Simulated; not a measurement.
# Ag_Si in SiO2 (P3_121): charge-transition levels and formation energies

Charge states of Ag_Si in SiO2 (P3_121), set against the band edges. Model: a cell of 72 host atoms with 1 Si taken out and 1 Ag put in.

Program: an electronic-structure code. Level of theory: place-levels on r2SCAN runs: charge-transition levels and formation energies with image-charge correction and potential alignment at the atomic sites; PAW set soft_1. Results are calculated unless marked as measured.

## Step 1: Starting point

The cell holds 72 atoms: 23 Si, 48 O and 1 Ag. Cell: a = 9.842 Å, b = 9.842 Å, c = 10.833 Å, α = 90.0°, β = 90.0°, γ = 120.0°. It derives from SiO2 (space group P3_121). Nearest the centre at fractional (0.266, 0.266, 0.500): Ag10 at 0.00 Å, O9 at 1.61 Å, O14 at 1.61 Å, O16 at 1.62 Å, O4 at 1.62 Å, Si30 at 3.06 Å, Si38 at 3.06 Å, Si12 at 3.06 Å.

As a file:

```xyz
72
Lattice="9.8422 0.0000 0.0000 -4.9211 8.5236 0.0000 0.0000 0.0000 10.8331" Properties=species:S:1:pos:R:3 pbc="T T T"
Si    1.3066    2.2631    0.0000
Si   -1.1539    1.9987    3.6110
Si    2.3079    0.0000    1.8055
O     0.3072    1.7610    4.2497
O     0.7818    3.6474    0.6387
O    -1.0891    3.1152    2.4442
O     1.3715    1.1466    1.1668
O     3.2424    0.6144    2.9723
O     2.7678    2.5008    4.7778
Ag    1.3066    2.2631    5.4165
Si   -1.1539    1.9987    9.0276
Si    2.3079    0.0000    7.2220
O     0.3072    1.7610    9.6663
O     0.7818    3.6474    6.0552
O    -1.0891    3.1152    7.8608
O     1.3715    1.1466    6.5833
O     3.2424    0.6144    8.3889
O     2.7678    2.5008   10.1944
Si   -1.1539    6.5249    0.0000
Si   -3.6145    6.2605    3.6110
Si   -0.1527    4.2618    1.8055
O    -2.1533    6.0228    4.2497
O    -1.6787    7.9092    0.6387
O    -3.5496    7.3770    2.4442
O    -1.0891    5.4084    1.1668
O     0.7818    4.8762    2.9723
O     0.3072    6.7626    4.7778
Si   -1.1539    6.5249    5.4165
Si   -3.6145    6.2605    9.0276
Si   -0.1527    4.2618    7.2220
O    -2.1533    6.0228    9.6663
O    -1.6787    7.9092    6.0552
O    -3.5496    7.3770    7.8608
O    -1.0891    5.4084    6.5833
O     0.7818    4.8762    8.3889
O     0.3072    6.7626   10.1944
Si    6.2277    2.2631    0.0000
Si    3.7672    1.9987    3.6110
Si    7.2290    0.0000    1.8055
O     5.2283    1.7610    4.2497
O     5.7029    3.6474    0.6387
O     3.8320    3.1152    2.4442
O     6.2926    1.1466    1.1668
O     8.1635    0.6144    2.9723
O     7.6889    2.5008    4.7778
Si    6.2277    2.2631    5.4165
Si    3.7672    1.9987    9.0276
Si    7.2290    0.0000    7.2220
O     5.2283    1.7610    9.6663
O     5.7029    3.6474    6.0552
O     3.8320    3.1152    7.8608
O     6.2926    1.1466    6.5833
O     8.1635    0.6144    8.3889
O     7.6889    2.5008   10.1944
Si    3.7672    6.5249    0.0000
Si    1.3066    6.2605    3.6110
Si    4.7684    4.2618    1.8055
O     2.7678    6.0228    4.2497
O     3.2424    7.9092    0.6387
O     1.3715    7.3770    2.4442
O     3.8320    5.4084    1.1668
O     5.7029    4.8762    2.9723
O     5.2283    6.7626    4.7778
Si    3.7672    6.5249    5.4165
Si    1.3066    6.2605    9.0276
Si    4.7684    4.2618    7.2220
O     2.7678    6.0228    9.6663
O     3.2424    7.9092    6.0552
O     1.3715    7.3770    7.8608
O     3.8320    5.4084    6.5833
O     5.7029    4.8762    8.3889
O     5.2283    6.7626   10.1944
```

The host's dielectric constants go in as inputs: (2.49, 2.49, 2.52) for the electrons alone, (4.64, 4.64, 4.86) with the ions, computed on the host (DFPT, PBEsol, on the r2SCAN cell), and a cell off the functional's own equilibrium shifts the ionic part.

The cell's shortest repeat is 9.8 Å.

## Step 2: The runs of each charge state

Levels follow from differences of total energies between charge states, each relaxed by itself.

Random displacements of about 0.05 Å break the site symmetry at the start, so that the relaxation can reach a distorted minimum if there is one. Forces are taken at one point at (¼, ¼, ¼). The cell holds 2 electrons more than the neutral one, with a uniform background that keeps it neutral on the whole. The electron count is odd, so at least one spin is unpaired; this run locks the moment at 1 μB.

The sampling was tested on the host first: at the k-points planned (1x1x1 shifted 0.25 0.25 0.25) its energy lies 0.000 eV an atom from the dense-mesh value, under the bound of 0.02 eV set for this test; that bounds the host's error, not the defect's.

One state's input; the others differ in charge, spin, start and seed, and in occupations where the table says so.

qm2_M1.relax/input.yaml

```yaml
crystal:
  lattice:
    - [4.92110207, 0.0, 0.0]
    - [-2.46055103, 4.2617994, 0.0]
    - [0.0, 0.0, 5.41653476]
  atoms:
    - { symbol: Si, position: [0.53102872, 0.53102872, 0.0] }
    - { symbol: Si, position: [0.0, 0.46897128, 0.66666667] }
    - { symbol: Si, position: [0.46897128, 0.0, 0.33333333] }
    - { symbol: O, position: [0.26903805, 0.413213, 0.78458424] }
    - { symbol: O, position: [0.586787, 0.85582505, 0.11791757] }
    - { symbol: O, position: [0.14417495, 0.73096195, 0.4512509] }
    - { symbol: O, position: [0.413213, 0.26903805, 0.21541576] }
    - { symbol: O, position: [0.73096195, 0.14417495, 0.5487491] }
    - { symbol: O, position: [0.85582505, 0.586787, 0.88208243] }
  supercell: [2, 2, 2]
  defects: [{ substitution: { at: 9, symbol: Ag } }]
total_charge: -2
basis:
  ecutwfc: 500
  xc_grid: 2
hamiltonian:
  xc: r2scan
  pseudopotentials: { kind: paw, paw: { folder: soft_1 } }
kpoints:
  mp_grid: { grid: [1, 1, 1], shift: [0.25, 0.25, 0.25] }
magnetization:
  spin_polarized: true
  initial_magnetization: 1
  spin_locking: { lock_magnetization: hard }
scf:
  occupations: { method: fixed }
  max_iter: 100
output:
  forces: true
  charged_corrections: { epsilon: [2.49, 2.49, 2.52], static_epsilon: [4.64, 4.64, 4.86] }
relax:
  f_tol: 0.02
  max_steps: 80
  random_displacement: { amplitude: 0.05, seed: 4177 }
checkpoint:
  write: "../qm2_M1.relax.run"
  compress: false
  write_wavefunctions: true
  write_every: 100000
```

Started as:

```bash
> dft run input.yaml --threads 4 --pin off --max-ram 15073MiB --backend cpu --events-out ev --progress --plain --runs-dir out
```

The relaxed structure is kept and the sampling changed to a 2×2×2 shifted mesh.

The run of this state that the levels use, under r2SCAN:

qm2_M1.point/input.yaml

```yaml
crystal:
  checkpoint: "../qm2_M1.relax.run"
  host: checkpoint
total_charge: -2
basis:
  ecutwfc: 500
  xc_grid: 2
hamiltonian:
  xc: r2scan
  pseudopotentials: { kind: paw, paw: { folder: soft_1 } }
kpoints:
  mp_grid: { grid: [2, 2, 2], shift: [0.5, 0.5, 0.5] }
magnetization:
  spin_polarized: true
  initial_magnetization: 1
  spin_locking: { lock_magnetization: hard }
scf:
  occupations: { method: fermi_dirac, width: 0.01 }
  max_iter: 100
output:
  forces: true
  eigenvalues: true
  charged_corrections:
    epsilon: [2.49, 2.49, 2.52]
    static_epsilon: [4.64, 4.64, 4.86]
    defect_position: [0.265514, 0.265514, 0.5]
  eigenstates: { localisation: true }
  populations: true
  efg: {}
checkpoint:
  read: "../qm2_M1.relax.run"
  write: "../qm2_M1.point.run"
  compress: false
  write_wavefunctions: false
  write_every: 100000
```

Relaxations under r2SCAN at one point at (¼, ¼, ¼); times on 4 threads of Intel Xeon Platinum 8259CL at 2.50GHz (Skylake/Cascade Lake), shared host:

```tsv
charge	moment (μB)	occupations	outcome	steps	largest displacement against the far atoms (Å)	time
−2	1	fixed	converged	12	0.87	9.9 min
−1	0	fixed	converged	18	0.76	7.3 min
−1	2	fixed	converged	13	0.81	12 min
0	1	fixed	converged	13	0.75	13 min
0	3	fixed	converged	9	0.54	8.5 min
+1	0	fixed	not converged	-	-	2.7 min
+1	0	fermi-dirac	converged	14	0.60	8.3 min
+1	2	fixed	converged	14	0.72	13 min
```

Single points under r2SCAN at a 2×2×2 shifted mesh; times on 4 threads of Intel Xeon Platinum 8259CL at 2.50GHz (Skylake/Cascade Lake), shared host:

```tsv
charge	moment (μB)	occupations	outcome	time
−2	1	fermi-dirac	converged	4.6 min
−1	0	fermi-dirac	converged	2.1 min
−1	2	fermi-dirac	converged	4.2 min
0	1	fermi-dirac	converged	3.7 min
0	3	fermi-dirac	converged	3.8 min
+1	0	fermi-dirac	converged	1.9 min
+1	2	fermi-dirac	converged	4.5 min
```

Distances (Å) from Ag10 to the nearest atoms after relaxation with r2SCAN:

```tsv
charge	moment (μB)	1.	2.	3.	4.	5.	6.
−2	1	O 2.00	O 2.00	O 2.24	O 2.24	Si 3.14	Si 3.14
−1	0	O 1.92	O 1.92	O 2.12	O 2.12	Si 3.15	Si 3.15
−1	2	O 1.99	O 1.99	O 2.09	O 2.09	Si 3.17	Si 3.18
0	1	O 1.92	O 1.92	O 2.05	O 2.05	Si 3.17	Si 3.17
0	3	O 1.98	O 1.99	O 2.00	O 2.00	Si 3.17	Si 3.17
+1	0	O 1.92	O 1.93	O 1.96	O 1.96	Si 3.17	Si 3.18
+1	2	O 1.90	O 1.90	O 2.02	O 2.02	Si 3.24	Si 3.24
```

## Step 3: place-levels, r2SCAN

A charged cell interacts with its images and the background, and its potential has another zero than the host's. place-levels removes the first by a point-charge model, screened by the static dielectric constant since the ions have relaxed around the charge, and the second by comparing potentials at atoms far from the defect.

The host is a run of the defect-free crystal in the same cutoffs, grids and k-points, so that basis and sampling errors cancel in part in the differences. The host is run in a cell of 9 atoms on a matching mesh. Its band edges are searched through the zone by a band path, so the gap is smaller than, or equal to, that on the mesh. Chemical potentials are energies per atom of Si (diamond) and Ag (fcc), run with the same functional and cutoff.

levels.point.yaml

```yaml
host:
  run: host.point.run
states: [qm2_M1.point.run, qm1.point.run, qm1_M2.point.run, q0_M1.point.run, q0_M3.point.run, qp1.point.run, qp1_M2.point.run]
geometry_from:
  qm2_M1.point.run: qm2_M1.relax.run
  qm1.point.run: qm1.relax.run
  qm1_M2.point.run: qm1_M2.relax.run
  q0_M1.point.run: q0_M1.relax.run
  q0_M3.point.run: q0_M3.relax.run
  qp1.point.run: qp1.relax_smeared.run
  qp1_M2.point.run: qp1_M2.relax.run
  host.point.run: host.relax.run
chemical_potentials:
  Si:
    energy: -639.06578
    dataset: <sha256 of the dataset>
  Ag:
    energy: -7604.007073
    dataset: "<sha256 of the dataset>"
epsilon: [2.49, 2.49, 2.52]
static_epsilon: [4.64, 4.64, 4.86]
vertical:
  - { from: qm2_M1.point.run, to: qm2_M1.point_neutral.run }
  - { from: qm1.point.run, to: qm1.point_neutral.run }
  - { from: qm1_M2.point.run, to: qm1_M2.point_neutral.run }
  - { from: qp1.point.run, to: qp1.point_neutral.run }
  - { from: qp1_M2.point.run, to: qp1_M2.point_neutral.run }
```

Started as:

```bash
> dft place-levels levels.point.yaml -- --threads 4 --pin off --max-ram 15073MiB
```

Numbers of over 12 decimals in the logs are rounded to 6 here.

The program printed:

```text
[... repeated set-up lines and file paths are left out, and long positions are rounded to six places ...]
(+1/0) 0.038 eV above the valence edge, 6.564 eV under the conduction edge
(0/-1) 1.727 eV above the valence edge, 4.875 eV under the conduction edge
(-1/-2) 3.623 eV above the valence edge, 2.978 eV under the conduction edge
formation energy of charge +1: +13.045 eV with the Fermi level at the valence edge
formation energy of charge 0: +13.082 eV with the Fermi level at the valence edge
formation energy of charge -1: +14.809 eV with the Fermi level at the valence edge
formation energy of charge -2: +18.433 eV with the Fermi level at the valence edge
vertical -2 to 0: no energy, since no alignment is typed
  the change from vertical[0].from (qm2_M1.point.run) to vertical[0].to (qm2_M1.point_neutral.run): by its potential at epsilon [2.49, 2.49, 2.52] it stands at 0.250 0.250 0.501, with an rms radius of about 2.5 Å (1.2 1.2 1.8 Å across the planes of the cell's [...]
vertical -1 to 0: no energy, since no alignment is typed
  the change from vertical[1].from (qm1.point.run) to vertical[1].to (qm1.point_neutral.run): by its potential at epsilon [2.49, 2.49, 2.52] it stands at 0.234 0.235 0.500, with an rms radius of about 2.2 Å (0.9 0.9 1.8 Å across the planes of the cell's [...]
vertical -1 to 0: no energy, since no alignment is typed
  the change from vertical[2].from (qm1_M2.point.run) to vertical[2].to (qm1_M2.point_neutral.run): by its potential at epsilon [2.49, 2.49, 2.52] it stands at 0.269 0.269 0.500, with an rms radius of about 2.3 Å (1.3 1.3 1.4 Å across the planes of the cell's [...]
vertical +1 to 0: no energy, since no alignment is typed
  the change from vertical[3].from (qp1.point.run) to vertical[3].to (qp1.point_neutral.run): by its spins about the atoms it stands at 0.235 0.234 0.500, with an rms radius of about 2.3 Å (1.0 1.0 1.8 Å across the planes of the cell's vectors); [...]
vertical +1 to 0: no energy, since no alignment is typed
  the change from vertical[4].from (qp1_M2.point.run) to vertical[4].to (qp1_M2.point_neutral.run): by its potential at epsilon [2.49, 2.49, 2.52] it stands at 0.285 0.286 0.501, with an rms radius of about 2.7 Å (1.4 1.4 1.9 Å across the planes of the cell's [...]
  edges by r2scan, gap 6.602 eV; the host is sampled to repeats of 19.68 Å
  the defect's cells are sampled to repeats of 19.68 Å, like sampling
  charge +1: -49676.3098 eV with its correction of +0.550 eV, at epsilon [4.64, 4.64, 4.86], aligned at sites: +0.1017 eV, mean over 31 atomic sites at or beyond 4.92 Å from the defect at [0.2655, 0.2655, 0.5000], with +0.000000 for the charge's moments and [...]
  charge 0: +0.000 eV for its dipole among its images, +0.000 omitted
  charge -1: -49670.5245 eV with its correction of +0.196 eV, at epsilon [4.64, 4.64, 4.86], aligned at sites: +0.2517 eV, mean over 31 atomic sites at or beyond 4.92 Å from the defect at [0.2655, 0.2655, 0.5000], with +0.000513 for the charge's moments and [...]
  charge -2: -49664.8910 eV with its correction of +1.183 eV, at epsilon [4.64, 4.64, 4.86], aligned at sites: +0.3045 eV, mean over 31 atomic sites at or beyond 4.92 Å from the defect at [0.2655, 0.2655, 0.5000], with +0.005219 for the charge's moments and [...]
  charge +1: states[5] (qp1.point.run) stands 0.356 eV higher, with a moment of 0.00 μB against 2.00
  charge 0: states[4] (q0_M3.point.run) stands 0.305 eV higher, with a moment of 3.00 μB against 1.00
  charge -1: states[2] (qm1_M2.point.run) stands 0.203 eV higher, with a moment of 2.00 μB against 0.00
  of states[6] (qp1_M2.point.run): its displacements don't fall off away from the defect: farther atoms stand 0.087 Å off the host's places. [...]
  of states[3] (q0_M1.point.run): its displacements don't fall off away from the defect: farther atoms stand 0.081 Å off the host's places. [...]
  of states[1] (qm1.point.run): its alignment with the host at atomic sites is doubtful: the mean over the far sites moves by -0.0823 eV from their farther parts to their nearer, more than 0.05 eV. [...]
  of states[0] (qm2_M1.point.run): it parts from the run that its charge is read beside by 2 carriers, of which the mean alone is read, by its potential at epsilon [2.49, 2.49, 2.52], taken for that of held ions (one typed too small widens it): that is [...]
  of states[5] (qp1.point.run): its displacements don't fall off away from the defect: farther atoms stand 0.087 Å off the host's places. [...]
  of states[4] (q0_M3.point.run): its displacements don't fall off away from the defect: farther atoms stand 0.068 Å off the host's places. [...]
  of states[2] (qm1_M2.point.run): its alignment with the host at atomic sites is doubtful: the mean over the far sites moves by -0.0516 eV from their farther parts to their nearer, more than 0.05 eV. [...]
  of vertical[0].from (qm2_M1.point.run): stability_check_not_made; [...]
  of vertical[0].to (qm2_M1.point_neutral.run): it set out from the moments of a save, which an earlier run chose (saved_moments_taken); stability_check_not_made
  of vertical[1].from (qm1.point.run): its displacements don't fall off away from the defect: farther atoms stand 0.094 Å off the host's places. [...]
  of vertical[1].to (qm1.point_neutral.run): its displacements don't fall off away from the defect: farther atoms stand 0.094 Å off the host's places. [...]
  of vertical[2].from (qm1_M2.point.run): stability_check_not_made
  of vertical[2].to (qm1_M2.point_neutral.run): it set out from the moments of a save, which an earlier run chose (saved_moments_taken); stability_check_not_made
  of vertical[3].from (qp1.point.run): its displacements don't fall off away from the defect: farther atoms stand 0.087 Å off the host's places. [...]
  of vertical[3].to (qp1.point_neutral.run): its displacements don't fall off away from the defect: farther atoms stand 0.087 Å off the host's places. [...]
  of vertical[4].from (qp1_M2.point.run): its displacements don't fall off away from the defect: farther atoms stand 0.087 Å off the host's places. [...]
  of vertical[4].to (qp1_M2.point_neutral.run): its displacements don't fall off away from the defect: farther atoms stand 0.087 Å off the host's places. [...]
```

The job ended after 1.6 s (4 threads of Intel Xeon Platinum 8259CL at 2.50GHz (Skylake/Cascade Lake), shared host).

Levels between the charges placed, in eV above the valence top:

```tsv
	gap (eV)	(+1/0)	(0/−1)	(−1/−2)
r2SCAN	6.60	0.04	1.73	3.62
```

Corrections by state:

```tsv
charge	moment (μB)	image terms and alignment (eV)	band filling (eV)	ε used	over the lowest of its charge, as the program ranks them, band filling apart (eV)
+1	2.0	0.550	-	principal values (4.64, 4.64, 4.86)	0.000
0	1.0	0.000	-	-	0.000
−1	0.0	0.196	-	principal values (4.64, 4.64, 4.86)	0.000
−2	1.0	1.183	-	principal values (4.64, 4.64, 4.86)	0.000
+1	0.0	0.541	-	principal values (4.64, 4.64, 4.86)	0.356
0	3.0	0.000	-	-	0.305
−1	2.0	0.188	-	principal values (4.64, 4.64, 4.86)	0.203
```

The charged structures listed were also run neutral, and place-levels reads from each pair, by the potential or the spins, how wide the charge is by which they differ; that can be the carrier of either run.

```tsv
charge	rms radius (Å)	spread where it is widest against the cell (Å)	wide from (Å)	reading
+1	2.7	1.86	1.88	narrow
−1	2.2	1.85	1.88	narrow
−2	2.5	1.80	1.88	narrow
```

The neutral runs of these pairs need not share the spin of the lowest neutral state, and very wide values only mean spread over the cell.

From the program's caveats on the states, each cut to its opening words:

- charge +1 (2 μB), +1: its displacements don't fall off away from the defect: farther atoms stand 0.087 Å off the host's places
- charge +1 (2 μB), 0 (1 μB), −2 (1 μB), 0 (3 μB), −1 (2 μB): flagged: stability check not made
- charge 0 (1 μB): its displacements don't fall off away from the defect: farther atoms stand 0.081 Å off the host's places
- charge −1: its alignment with the host at atomic sites is doubtful: the mean over the far sites moves by -0.0823 eV from their farther parts to their nearer, more than [...]
- charge −1: its displacements don't fall off away from the defect: farther atoms stand 0.094 Å off the host's places
- charge −2 (1 μB): it parts from the run that its charge is read beside by 2 carriers, of which the mean alone is read, by its potential at epsilon [2.49, 2.49, 2.52], taken for [...]
- charge −2 (1 μB): its alignment with the host at atomic sites is doubtful: the mean over the far sites moves by -0.1309 eV from their farther parts to their nearer, more than [...]
- charge 0 (3 μB): its displacements don't fall off away from the defect: farther atoms stand 0.068 Å off the host's places
- charge −1 (2 μB): its alignment with the host at atomic sites is doubtful: the mean over the far sites moves by -0.0516 eV from their farther parts to their nearer, more than [...]

Chemical potentials of the elements' reference phases, run alike. Formation energy by charge state (elemental references; gap 6.60 eV):

```tsv
charge	at valence top (eV)	at conduction bottom (eV)	correction included (eV)
+1	13.04	19.65	0.55
0	13.08	13.08	0.00
−1	14.81	8.21	0.20
−2	18.43	5.23	1.18
```

| Fermi level (eV) | lowest formation energy (eV) |
| --- | --- |
| 0.00 | 13.04 |
| 0.60 | 13.08 |
| 1.20 | 13.08 |
| 1.80 | 13.01 |
| 2.40 | 12.41 |
| 3.00 | 11.81 |
| 3.60 | 11.21 |
| 4.20 | 10.03 |
| 4.80 | 8.83 |
| 5.40 | 7.63 |
| 6.00 | 6.43 |
| 6.60 | 5.23 |

## Step 4: Results

```yaml
gap_of_the_host: 6.60 eV (r2SCAN)
level_plus_1_over_0: 0.04 eV above the valence top
level_0_minus_1: 1.73 eV above the valence top
level_minus_1_minus_2: 3.62 eV above the valence top
lowest_of_the_charges_placed_just_above_the_valence_top_0p02_ev: +1
lowest_of_the_charges_placed_just_below_the_conduction_bottom_0p02_ev: −2
lowest_formation_energy_at_mid_gap_of_the_charges_run_elemental_references: 11.51 eV
```

What this shows: Of the charges placed (−2, −1, 0 and +1), the lowest changes at 0.04 eV (+1/0), 1.73 eV (0/−1) and 3.62 eV (−1/−2) above the valence top, in a gap of 6.60 eV. (+1/0) lies nearer to a band edge than the share of the finite-size correction in it (0.55 eV), and that correction holds for a localised charge alone. (+1/0) lies 0.04 eV from a band edge, less than the doubt on such levels. Charges above +1 and below −2 were not placed, so these runs say nothing of levels that involve them. States placed: +1 at 2 μB and 0 μB; 0 at 1 μB and 3 μB; −1 at 0 μB and 2 μB; −2 at 1 μB. Other spin states or structures, where not listed, weren't placed. Ag is taken at its element; compounds, which aren't counted here, bound the chemical potentials and would shift these formation energies. The program doubts the alignment of potentials for at least one state, a sign that the cell is small. Keep in mind: r2SCAN makes the gap too small and tends to spread out bound carriers; where a gas molecule sets a chemical potential or the host's formation energy, its binding is uncorrected; spin–orbit coupling, which can matter with heavy atoms, is left out.

[Logs are printed without paths, hosts, clocks, repeated set-up lines and the standing remarks that a program may print on its own settings, such as how far it seeks lower states.]

[Hosts, paths, dates, database ids (printed as entryN), source tags and the programs' standing remarks are cut or masked in the printed files.]

[Where a table of states has a column of steps, it counts the stored structures, which are thinned; the runs took as many ionic steps or more.]

[A defect's name tells the site on which it was built; relaxed atoms can leave that site.]

[For some hosts the program warned that the k-mesh of the response run may be too coarse for force constants and the static dielectric constant; such warnings are not shown here.]
